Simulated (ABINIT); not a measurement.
An input for ABINIT 10.8.3 (MgO (P6_3mc)):

```
acell 3*1.0 Angstrom
rprim 
  3.307786986490 0.000000000027 0.000000000000
  -1.653893493269 2.864627560595 0.000000000000
  0.000000000000 0.000000000000 4.982881670000
ntypat 2
znucl 12 8
natom 4
typat 1 1 2 2
xred 
  0.333333333333 0.666666666667 0.002159740000
  0.666666666667 0.333333333333 0.502159740000
  0.333333333333 0.666666666667 0.402440260000
  0.666666666667 0.333333333333 0.902440260000
pp_dirpath "pseudos"
pseudos "Mg.upf, O.upf"
ecut 38
ngkpt 3 3 4
nshiftk 1
shiftk 0 0 0
kptopt 1
chksymbreak 0
istwfk *1
occopt 1
irdwfk 1
optdriver 4
nband 243
gwcalctyp 10
ecutsigx 38
symsigma 1
nkptgw 9
kptgw 
  0.0000000000 0.0000000000 0.0000000000
  0.3333333333 0.0000000000 0.0000000000
  0.3333333333 0.3333333333 0.0000000000
  0.0000000000 0.0000000000 0.2500000000
  0.3333333333 0.0000000000 0.2500000000
  0.3333333333 0.3333333333 0.2500000000
  0.0000000000 0.0000000000 0.5000000000
  0.3333333333 0.0000000000 0.5000000000
  0.3333333333 0.3333333333 0.5000000000
bdgw 
  11 40
  11 40
  11 40
  11 40
  11 40
  11 40
  11 40
  11 40
  11 40
ecuteps 9
irdscr 1
ppmodel 1
irdqps 1
indata_prefix "in"
outdata_prefix "out"
tmpdata_prefix "tmp"
```

```sh
OMP_NUM_THREADS=1 mpirun -n 8 abinit run.abi > log
```

Q: How long will it take on 8 MPI ranks of Arm Neoverse V2, shared host, and how much memory?

It took 15 min; on shared hardware allow 7.5 min to 30 min. Peak host memory was 4.1 GiB.

[Paths, hosts, dates, memory and timing lines, banners, echoed tables and standing remarks are left out of the program output.]

[Logs are printed without paths, hosts, clocks, repeated set-up lines and the standing remarks that a program may print on its own settings, such as how far it seeks lower states.]

[Runs of the session that timed out or met a known fault of the program may be left out.]

[Hosts, paths, dates, database ids (printed as entryN), source tags and the programs' standing remarks are cut or masked in the printed files.]

[G0W0 gaps are taken among the corrected bands and points alone; a level outside them can change the order at an edge.]

[Where the unnamed code stands beside ABINIT at settings called matched, ABINIT's density can come from a denser mesh and the files from another edition; pairs whose starting gaps differed by over 0.03 eV were left out, so agreement reads better than it is.]
